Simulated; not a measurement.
# NaSrCeSbO6 (F-43m): the gap up the ladder of methods

Which level of theory is worth its cost for the gap of NaSrCeSbO6 (F-43m)?

Calculated with an electronic-structure code; density functionals, hybrids and G0W0, plane waves, PAW.

In doubt: a part-filled 4f shell, where there is one, can sit in one of many states (step 5), so energies may not be the lowest and differences between runs may mislead; derivatives with an open 4f shell can jump between states (step 5), which bears on forces and vibrations.

## Step 1: Set-up

It takes space group F-43m (No. 216, cubic). Conventional cell: a = 8.420 Å, b = 8.420 Å, c = 8.420 Å, α = 90.00°, β = 90.00°, γ = 90.00°. Na has 12 O at 2.98 Å nearest. Sr has 12 O at 2.98 Å nearest. Nearest to Ce lie 6 O at 2.21 Å. Sb has 6 O at 2.00 Å nearest. O has 1 Sb at 2.00 Å and 1 Ce at 2.21 Å and 2 Sr at 2.98 Å and 2 Na at 2.98 Å nearest. Farther neighbours and most contacts between anions are not listed.

The cell and positions are those that the Materials Project relaxed with its own functionals (PBE, PBE+U or r2SCAN), kept fixed. Spin-orbit coupling is left out unless a step names it.

## Step 2: LDA on the 6×6×6 mesh

This step: DFT, LDA, plane waves, PAW; PAW set soft_1.

input.yaml reads:

```yaml
crystal:
  lattice:
    - [0.0, 4.20998119, 4.20998119]
    - [4.20998119, 0.0, 4.20998119]
    - [4.20998119, 4.20998119, 0.0]
  atoms:
    - { symbol: Na, position: [0.75, 0.75, 0.75] }
    - { symbol: Sr, position: [0.25, 0.25, 0.25] }
    - { symbol: Ce, position: [0.0, 0.0, 0.0] }
    - { symbol: Sb, position: [0.5, 0.5, 0.5] }
    - { symbol: O, position: [0.73748545, 0.26251455, 0.26251455] }
    - { symbol: O, position: [0.26251455, 0.73748545, 0.73748545] }
    - { symbol: O, position: [0.73748545, 0.73748545, 0.26251455] }
    - { symbol: O, position: [0.26251455, 0.26251455, 0.73748545] }
    - { symbol: O, position: [0.26251455, 0.73748545, 0.26251455] }
    - { symbol: O, position: [0.73748545, 0.26251455, 0.73748545] }
kpoints:
  mp_grid: { grid: [6, 6, 6] }
  band_path:
    path:
      - [0.0, 0.0, 0.0]
      - [-0.5, -0.5, 0.0]
      - [-0.375, -0.375, 0.25]
      - [-0.375, 0.0, 0.375]
      - [0.0, 0.0, 0.5]
      - [-0.5, -0.25, 0.25]
    npoints: 1
hamiltonian:
  xc: lda
  pseudopotentials: { kind: paw, paw: { folder: soft_1 }, xc_functional: pbe }
scf:
  occupations: { method: fixed }
  n_extra_bands: 7
output:
  eigenvalues: true
  forces: true
  stress: true
  write_density: true
  write_potential: true
  elf: true
  volumetric_format: npy
```

Run with:

```sh
$ dft run input.yaml --threads 2 --pin off --max-ram 92160MiB --backend cuda --events-out ev --progress --plain --runs-dir out --devices 1 --max-vram 13GiB
```

Numbers of over 12 decimals in the logs are rounded to 6 here.

What it wrote:

```text
scf.n_extra_bands = 7 over 41 filled bands (N_el = 82.0): the run solves 48 bands
GPUs: using 1 of 1 available (devices: 1).
Engine: dft, x86_64-unknown-linux-gnu
Pseudopotentials: kind: paw
Pseudopotential: Na, paw, valence charge 9, recommended cutoff 420 eV (normal), soft_1/Na.paw
Pseudopotential: Sr, paw, valence charge 10, recommended cutoff 420 eV (normal), soft_1/Sr.paw
Pseudopotential: Ce, paw, valence charge 12, recommended cutoff 420 eV (normal), soft_1/Ce.paw
Pseudopotential: Sb, paw, valence charge 15, recommended cutoff 420 eV (normal), soft_1/Sb.paw
Pseudopotential: O, paw, valence charge 6, recommended cutoff 420 eV (normal), soft_1/O.paw
Functional definition: SPW92
  exchange = slater_x
  correlation = pw_c
device memory: the entry about to start is reckoned to put 2.5 GiB on a device that reports 53.1 GiB free (of which the cap on the GPU budget leaves the run 13.0 GiB)
GPU FFT provider: cuFFT
GPU libraries: cuBLAS 13.8.2, cuFFT 12.4.0, cuSOLVER 12.3.4
Crystal: 10 atoms, lattice volume = 149.235 Å³
Basis set: ecut = 420 eV, 2891 PW (Γ)
Bands: 48, of which v1, the nominal top of the filled ones, is band 41 counted from 1 (40 counted from 0)
Symmetry: 24 space group operations
Space group: F-43m (ITA 216), of the structure as read, at distance tolerance 5.3e-5 Å
k-points: 16 of 216 (time reversal used)
Non-local potential: Na, projectors of the file, l = 0: 3, l = 1: 2, l = 2: 1
Non-local potential: Sr, projectors of the file, l = 0: 3, l = 1: 2, l = 2: 2
Non-local potential: Ce, projectors of the file, l = 0: 3, l = 1: 2, l = 2: 2, l = 3: 3
Non-local potential: Sb, projectors of the file, l = 0: 2, l = 1: 2, l = 2: 2, l = 3: 1
Non-local potential: O, projectors of the file, l = 0: 2, l = 1: 2, l = 2: 1
PAW form: soft (Blöchl's): semilocal exchange-correlation on the pseudo side does not see the compensation charge
PAW frozen core: Na, regenerated for the run's functional, and the local potential with it (the file was generated under x = pbe(κ = 0.804, μ = 0.219515), c = pbe(β = 0.066725))
PAW frozen core: Sr, regenerated for the run's functional, and the local potential with it (the file was generated under x = pbe(κ = 0.804, μ = 0.219515), c = pbe(β = 0.066725))
PAW frozen core: Ce, regenerated for the run's functional, and the local potential with it (the file was generated under x = pbe(κ = 0.804, μ = 0.219515), c = pbe(β = 0.066725))
PAW frozen core: Sb, regenerated for the run's functional, and the local potential with it (the file was generated under x = pbe(κ = 0.804, μ = 0.219515), c = pbe(β = 0.066725))
PAW frozen core: O, regenerated for the run's functional, and the local potential with it (the file was generated under x = pbe(κ = 0.804, μ = 0.219515), c = pbe(β = 0.066725))
PAW one-centre angular grid: Na, 110 points (default); XC on 64 Gauss nodes
PAW one-centre angular grid: Sr, 110 points (default); XC on 64 Gauss nodes
PAW one-centre angular grid: Ce, 590 points (default); XC on 64 Gauss nodes
PAW one-centre angular grid: Sb, 590 points (default); XC on 64 Gauss nodes
PAW one-centre angular grid: O, 110 points (default); XC on 64 Gauss nodes
Initial density: superposition of atomic densities (chi_scale 0.1, normalization cell, long waves kept (reshape's long-wave potential 0.01 eV rms))
Initial wavefunctions: pseudopotential atomic-orbital guess
GPU buffer pool allocated for 64000 grid points (all kernels)
GPU transforms: local potential and band sums: pruned to the plane-wave sphere, on 40×40×40
Functional: x = slater, c = lda
SCF iter   1: F=—  HF=-20992.838782 eV  |F-HF|=—  |Δ(HF+E_count)|=         —  Δρ=3.45e-1  dr2=3.01e2  ethr=3.10e-3  ⟨swp⟩=4.9  Hψ=3050  notcnv=0  defer=58
preconditioner: auto → Resta (q_TF=auto, 2.469 Å⁻¹)  ε∞=6.2  [insulator: Δε(μ)=0.000 eV  Ē_g=11.650 eV  n_scr=26 (ndim 8)  ℏωp=26.5 eV  f_vac=0.000  ε∞_Penn≈6.2]
SCF iter   2: F=—  HF=-21031.330686 eV  |F-HF|=—  |Δ(HF+E_count)|=    3.85e1  Δρ=2.48e-1  dr2=1.00e2  ethr=3.10e-3  ⟨swp⟩=6.7  Hψ=2652  notcnv=0  defer=83
SCF iter   3: F=—  HF=-21002.439526 eV  |F-HF|=—  |Δ(HF+E_count)|=    2.89e1  Δρ=1.45e-1  dr2=3.75e1  ethr=3.10e-3  ⟨swp⟩=5.4  Hψ=2115  notcnv=0  defer=70
SCF iter   4: F=—  HF=-20987.734818 eV  |F-HF|=—  |Δ(HF+E_count)|=    1.47e1  Δρ=7.05e-2  dr2=8.88e0  ethr=3.10e-3  ⟨swp⟩=5.2  Hψ=2234  notcnv=0  defer=68
SCF iter   5: F=—  HF=-20986.084446 eV  |F-HF|=—  |Δ(HF+E_count)|=    1.65e0  Δρ=1.02e-1  dr2=2.26e1  ethr=3.10e-3  ⟨swp⟩=4.6  Hψ=1914  notcnv=0  defer=41  recentre
SCF iter   6: F=—  HF=-20986.113898 eV  |F-HF|=—  |Δ(HF+E_count)|=   2.95e-2  Δρ=4.70e-2  dr2=4.46e0  ethr=3.10e-3  ⟨swp⟩=4.4  Hψ=2341  notcnv=0  defer=52
SCF iter   7: F=—  HF=-20985.396773 eV  |F-HF|=—  |Δ(HF+E_count)|=   7.17e-1  Δρ=3.21e-2  dr2=2.22e0  ethr=3.10e-3  ⟨swp⟩=3.5  Hψ=1317  notcnv=0  defer=42
SCF iter   8: F=—  HF=-20984.946198 eV  |F-HF|=—  |Δ(HF+E_count)|=   4.51e-1  Δρ=6.56e-3  dr2=8.82e-2  ethr=2.70e-3  ⟨swp⟩=3.1  Hψ=1336  notcnv=0  defer=42
SCF iter   9: F=—  HF=-20984.939836 eV  |F-HF|=—  |Δ(HF+E_count)|=   6.36e-3  Δρ=3.04e-3  dr2=2.06e-2  ethr=1.08e-4  ⟨swp⟩=3.1  Hψ=1513  notcnv=0  defer=67
SCF iter  10: F=—  HF=-20984.937306 eV  |F-HF|=—  |Δ(HF+E_count)|=   2.53e-3  Δρ=6.97e-4  dr2=1.02e-3  ethr=2.51e-5  ⟨swp⟩=2.2  Hψ=936  notcnv=0  defer=50
SCF iter  11: F=—  HF=-20984.937173 eV  |F-HF|=—  |Δ(HF+E_count)|=   1.33e-4  Δρ=3.01e-4  dr2=2.07e-4  ethr=1.25e-6  ⟨swp⟩=2.1  Hψ=1404  notcnv=0  defer=69
SCF iter  12: F=—  HF=-20984.937158 eV  |F-HF|=—  |Δ(HF+E_count)|=   1.47e-5  Δρ=2.08e-4  dr2=9.68e-5  ethr=2.52e-7  ⟨swp⟩=1.2  Hψ=747  notcnv=0  defer=63
SCF iter  13: F=—  HF=-20984.937076 eV  |F-HF|=—  |Δ(HF+E_count)|=   8.17e-5  Δρ=2.53e-5  dr2=1.67e-6  ethr=1.18e-7  ⟨swp⟩=2.0  Hψ=830  notcnv=0  defer=67
SCF iter  14: F=—  HF=-20984.937076 eV  |F-HF|=—  |Δ(HF+E_count)|=   2.64e-7  Δρ=7.69e-6  dr2=1.40e-7  ethr=2.04e-9  ⟨swp⟩=2.0  Hψ=1154  notcnv=0  defer=72
SCF iter  15: F=-20984.937076 eV  HF=-20984.937076 eV  |F-HF|=3.00e-8  |Δ(HF+E_count)|=   2.47e-8  Δρ=3.54e-6  dr2=3.15e-8  ethr=1.22e-10  ⟨swp⟩=18.2  Hψ=6935  notcnv=0
SCF 1 converged in 15 iterations: F = -20984.937076 eV  dr2 = 3.15e-8
[...]
device memory: the entry about to start is reckoned to put 1.7 GiB on a device that reports 47.4 GiB free (of which the cap on the GPU budget leaves the run 13.0 GiB)
NSCF: frozen V_eff on 6 k-points
SCF converged after 15 iterations
Free energy (F): -20984.937076 eV
Harris-Foulkes:  -20984.937076 eV  (|F-HF|=3.00e-8)
Internal energy: -20984.937076 eV  (E = F + TS)
E sigma→0 (E₀):  -20984.937076 eV
Fermi energy:    6.994838 eV
--- Per-component energies (eV) ---
  E_band       = -523.902993
  E_kinetic    = 1754.381004
  E_local      = -6264.175234  (includes V_loc(G=0)·N_el)
  E_nonlocal   = 1341.104267
  E_hartree    = 2258.060528
  E_xc         = -876.832367
  E_vxc        = -1009.897614  (∫ρ·V_xc dr)
  E_paw        = -13573.799483  (= ΣΔE_a)
  E_vpaw       = -861.441381  (= ΣTr[D̂ρ^β])
  E_aug_tail   = 0.004847  (compensation charges beyond the density's cutoff)
  E_ewald      = -5625.690528
  E_core_change = 2.009891  (= ΣΔE_core)
  E_smearing   = -0.000000  (= −TS)
  E_closure    = -0.000000  (closes the sum)
  Σ components = -20984.937076   (vs F -20984.937076, Δ=0.00e0)
--- Forces (eV/Å), atoms counted from 1 ---
  atom   1  Na    -0.00000000     0.00000000    -0.00000000
  atom   2  Sr     0.00000000    -0.00000000    -0.00000000
  atom   3  Ce    -0.00000000     0.00000000    -0.00000000
  atom   4  Sb     0.00000000     0.00000000     0.00000000
  atom   5  O      0.11248543    -0.00000000     0.00000000
  atom   6  O     -0.11248543     0.00000000     0.00000000
  atom   7  O     -0.00000000     0.00000000    -0.11248543
  atom   8  O      0.00000000    -0.00000000     0.11248543
  atom   9  O      0.00000000     0.11248543    -0.00000000
  atom  10  O     -0.00000000    -0.11248543     0.00000000
  max |Σ_I F_I| component: 2.89e-17 eV/Å
--- Stress (GPa, compression-positive) ---
       -7.598469       0.000000      -0.000000
        0.000000      -7.598469       0.000000
       -0.000000       0.000000      -7.598469
  P = ⅓ Tr σ = -7.5985 GPa (-75.985 kbar)
--- Band table (eV; the first three rows and the last of 16) ---
  k-point 0: bands = [... 37 lower, 5.8744, 6.9948, 6.9948, 6.9948, 8.9501, 9.2593, 9.2593, 9.2593, ... 3 higher]
  k-point 1: bands = [... 37 lower, 5.9337, 6.8966, 6.8966, 6.9087, 8.9548, 9.2453, 9.2453, 9.2779, ... 3 higher]
  k-point 2: bands = [... 37 lower, 6.0963, 6.6831, 6.6831, 6.6946, 8.9624, 9.2200, 9.2220, 9.2220, ... 3 higher]
  k-point 15: bands = [... 37 lower, 5.8523, 5.8876, 6.2854, 6.8028, 8.9711, 9.1968, 9.2162, 9.2525, ... 3 higher]
```

The job ended after 9.5 s (1 × NVIDIA H100 80GB HBM3 (shared by 6 runs) with 2 threads of AMD EPYC 7R13 (Zen 3), shared host; peak memory 0.99 GiB; 8.6 s of CPU time).

Reading the cycles: dr2 is the Hartree energy of the density residual (eV), the measure of convergence; HF is the Harris–Foulkes estimate of the energy, which meets the free energy F at convergence.

This step gave:

| Quantity | Value |
| --- | --- |
| pressure | -7.598 GPa |
| gap | 1.955 eV |
| valence top at | Γ |
| conduction bottom at | Γ |
| least direct gap | 1.955 eV |

The gap is direct, at Γ. The pressure of -8 GPa says that this functional would shrink the cell; it is kept.

## Step 3: PBEsol on the 6×6×6 mesh

This step: DFT, PBEsol, plane waves, PAW; PAW set soft_1.

input.yaml: that of step 2 with these lines changed.

```diff
@@ -28,3 +28,3 @@
 hamiltonian:
-  xc: lda
+  xc: pbesol
   pseudopotentials: { kind: paw, paw: { folder: soft_1 }, xc_functional: pbe }
@@ -37,5 +37 @@
   stress: true
-  write_density: true
-  write_potential: true
-  elf: true
-  volumetric_format: npy
```

What it wrote:

```text
[...]
GPUs: using 1 of 1 available (devices: 1).
[...]
GPU FFT provider: cuFFT
GPU libraries: cuBLAS 13.8.2, cuFFT 12.4.0, cuSOLVER 12.3.4
Crystal: 10 atoms, lattice volume = 149.235 Å³
Basis set: ecut = 420 eV, 2891 PW (Γ), exchange–correlation on 80×80×80 points (8 copies of the dense FFT grid, shifted against one another)
Bands: 48, of which v1, the nominal top of the filled ones, is band 41 counted from 1 (40 counted from 0)
Symmetry: 24 space group operations
[...]
k-points: 16 of 216 (time reversal used)
[...]
GPU buffer pool allocated for 64000 grid points (all kernels)
[...]
SCF iter   1: F=—  HF=-21242.117165 eV  |F-HF|=—  |Δ(HF+E_count)|=         —  Δρ=2.79e-1  dr2=2.05e2  ethr=3.10e-3  ⟨swp⟩=4.9  Hψ=2952  notcnv=0  defer=63
[...]
atom   5  O      0.01170323    -0.00000000    -0.00000000
  atom   6  O     -0.01170323     0.00000000    -0.00000000
  atom   7  O     -0.00000000     0.00000000    -0.01170323
  atom   8  O      0.00000000    -0.00000000     0.01170323
  atom   9  O      0.00000000     0.01170323    -0.00000000
  atom  10  O     -0.00000000    -0.01170323     0.00000000
  max |Σ_I F_I| component: 2.20e-17 eV/Å
--- Stress (GPa, compression-positive) ---
       -4.023753       0.000000      -0.000000
        0.000000      -4.023753       0.000000
       -0.000000       0.000000      -4.023753
  P = ⅓ Tr σ = -4.0238 GPa (-40.238 kbar)
--- Band table (eV; the first three rows and the last of 16) ---
  k-point 0: bands = [... 37 lower, 6.1263, 7.2434, 7.2434, 7.2434, 9.2342, 9.5437, 9.5437, 9.5437, ... 3 higher]
  k-point 1: bands = [... 37 lower, 6.1856, 7.1465, 7.1465, 7.1575, 9.2384, 9.5298, 9.5298, 9.5621, ... 3 higher]
  k-point 2: bands = [... 37 lower, 6.3483, 6.9356, 6.9356, 6.9438, 9.2454, 9.5066, 9.5066, 9.5102, ... 3 higher]
  k-point 15: bands = [... 37 lower, 6.1134, 6.1448, 6.5424, 7.0533, 9.2535, 9.4816, 9.5008, 9.5371, ... 3 higher]
[key lines of the parts left out:]
SCF converged after 17 iterations
Free energy (F): -21235.074772 eV
Fermi energy:    7.243448 eV
```

Run time: 14 s. Hardware: 1 × NVIDIA H100 80GB HBM3 (shared by 6 runs) with 2 threads; peak memory 0.97 GiB; 19 s of CPU time.

Numbers from this step:

- pressure: -4.024 GPa
- gap: 1.991 eV
- valence top at: Γ
- conduction bottom at: Γ
- least direct gap: 1.991 eV

The gap stands +0.04 eV against LDA.

## Step 4: PBE on the 6×6×6 mesh

This step: DFT, PBE, plane waves, PAW; PAW set soft_1.

input.yaml: that of step 3 with these lines changed.

```diff
@@ -20,14 +20,10 @@
     path:
-      - [0.0, 0.0, 0.0]
-      - [-0.5, -0.5, 0.0]
-      - [-0.375, -0.375, 0.25]
-      - [-0.375, 0.0, 0.375]
-      - [0.0, 0.0, 0.5]
-      - [-0.5, -0.25, 0.25]
-    npoints: 1
+      - [[0.0, 0.0, 0.0], [-0.5, -0.5, 0.0], [-0.375, -0.375, 0.25]]
+      - [[-0.375, 0.0, 0.375], [0.0, 0.0, 0.0], [0.0, 0.0, 0.5], [-0.5, -0.25, 0.25], [-0.5, -0.5, 0.0]]
+    npoints: 10
 hamiltonian:
-  xc: pbesol
-  pseudopotentials: { kind: paw, paw: { folder: soft_1 }, xc_functional: pbe }
+  xc: pbe
+  pseudopotentials: { kind: paw, paw: { folder: soft_1 } }
 scf:
-  occupations: { method: fixed }
+  occupations: { method: fermi_dirac, width: 0.02 }
   n_extra_bands: 7
@@ -37 +33,5 @@
   stress: true
+  write_density: true
+  write_potential: true
+  elf: true
+  volumetric_format: npy
```

What it wrote:

```text
[...]
GPUs: using 1 of 1 available (devices: 1).
[...]
GPU FFT provider: cuFFT
GPU libraries: cuBLAS 13.8.2, cuFFT 12.4.0, cuSOLVER 12.3.4
Crystal: 10 atoms, lattice volume = 149.235 Å³
Basis set: ecut = 420 eV, 2891 PW (Γ), exchange–correlation on 80×80×80 points (8 copies of the dense FFT grid, shifted against one another)
[...]
k-point 0: bands = [... 37 lower, 6.2777, 7.3787, 7.3787, 7.3787, 9.3763, 9.6843, 9.6843, 9.6843, ... 3 higher]
  k-point 1: bands = [... 37 lower, 6.3363, 7.2839, 7.2839, 7.2943, 9.3803, 9.6708, 9.6708, 9.7021, ... 3 higher]
  k-point 2: bands = [... 37 lower, 6.4971, 7.0773, 7.0773, 7.0840, 9.3868, 9.6483, 9.6483, 9.6593, ... 3 higher]
  k-point 15: bands = [... 37 lower, 6.2689, 6.2993, 6.6924, 7.1924, 9.3944, 9.6242, 9.6428, 9.6779, ... 3 higher]
[key lines of the parts left out:]
SCF converged after 13 iterations
Free energy (F): -21504.291205 eV
Fermi energy:    8.353916 eV
P = ⅓ Tr σ = 0.0897 GPa (0.897 kbar)
```

The job ended after 13 s (1 × NVIDIA H100 80GB HBM3 (shared by 6 runs) with 2 threads; peak memory 1 GiB; 19 s of CPU time).

This step gave:

```
pressure             : 0.08969 GPa
gap                  : 1.998 eV
valence top at       : Γ
conduction bottom at : Γ
least direct gap     : 1.998 eV
```

The gap stands +0.04 eV against LDA.

## Step 5: PBE+SOC on the 6×6×6 mesh

Spin-orbit coupling can split or shift the edges; a non-collinear run measures by how much.

This step: DFT, PBE with spin-orbit coupling, plane waves, PAW; PAW set soft_1.

input.yaml: that of step 4 with these lines changed.

```diff
@@ -20,11 +20,18 @@
     path:
-      - [[0.0, 0.0, 0.0], [-0.5, -0.5, 0.0], [-0.375, -0.375, 0.25]]
-      - [[-0.375, 0.0, 0.375], [0.0, 0.0, 0.0], [0.0, 0.0, 0.5], [-0.5, -0.25, 0.25], [-0.5, -0.5, 0.0]]
-    npoints: 10
+      - [0.0, 0.0, 0.0]
+      - [-0.5, -0.5, 0.0]
+      - [-0.375, -0.375, 0.25]
+      - [-0.375, 0.0, 0.375]
+      - [0.0, 0.0, 0.5]
+      - [-0.5, -0.25, 0.25]
+    npoints: 1
 hamiltonian:
   xc: pbe
-  pseudopotentials: { kind: paw, paw: { folder: soft_1 } }
+  pseudopotentials: { kind: paw_fr, paw: { folder: soft_1 } }
 scf:
-  occupations: { method: fermi_dirac, width: 0.02 }
-  n_extra_bands: 7
+  occupations: { method: fixed }
+  n_extra_bands: 14
+magnetization:
+  noncollinear: true
+  spin_orbit: true
 output:
@@ -33,5 +40 @@
   stress: true
-  write_density: true
-  write_potential: true
-  elf: true
-  volumetric_format: npy
```

What it wrote:

```text
[...]
GPUs: using 1 of 1 available (devices: 1).
[...]
non-collinear run that drives no moment, with spin-orbit: no starting moment large enough to seed its density (crystal.atoms[].spin), no starting occupations that ask for one, no magnetisation constraint and no magnetic field, so the semilocal B_xc is pinned to zero
[...]
k-point 0: bands = [... 78 lower, 7.3783, 7.3783, 7.3783, 7.3783, 9.3179, 9.3179, 9.6658, 9.6658, ... 10 higher]
  k-point 1: bands = [... 78 lower, 7.2897, 7.2907, 7.2907, 7.2908, 9.3203, 9.3203, 9.6451, 9.6451, ... 10 higher]
  k-point 2: bands = [... 78 lower, 7.0793, 7.0793, 7.1103, 7.1110, 9.3239, 9.3239, 9.5634, 9.5634, ... 10 higher]
  k-point 15: bands = [... 78 lower, 6.6827, 6.7016, 7.1858, 7.1893, 9.3205, 9.3276, 9.5440, 9.5461, ... 10 higher]
[key lines of the parts left out:]
SCF converged after 14 iterations
Magnetization: |M| = 0.0000 μB,  M = (+0.0000, +0.0000, +0.0000) μB
Free energy (F): -21513.219210 eV
Fermi energy:    7.378299 eV
P = ⅓ Tr σ = 0.0447 GPa (0.447 kbar)
```

Wall time 6.4 s (1 × NVIDIA H100 80GB HBM3 (shared by 6 runs) with 2 threads); peak memory 1.1 GiB; 9.9 s of CPU time.

This step gave:

```
pressure             : 0.04468 GPa
gap                  : 1.940 eV
valence top at       : Γ
conduction bottom at : Γ
least direct gap     : 1.940 eV
```

The gap stands −0.06 eV against PBE.

(Part 1 of 2 ends here.)

[Paths, hosts, dates, memory and timing lines, banners, echoed tables and standing remarks are left out of the program output.]

[Logs are printed without paths, hosts, clocks, repeated set-up lines and the standing remarks that a program may print on its own settings, such as how far it seeks lower states.]

[Runs of the session that timed out or met a known fault of the program may be left out.]

[Cells called generated may have been cut or substituted from an entry of the Crystallography Open Database or the Materials Project.]

[Hosts, paths, dates, database ids (printed as entryN), source tags and the programs' standing remarks are cut or masked in the printed files.]
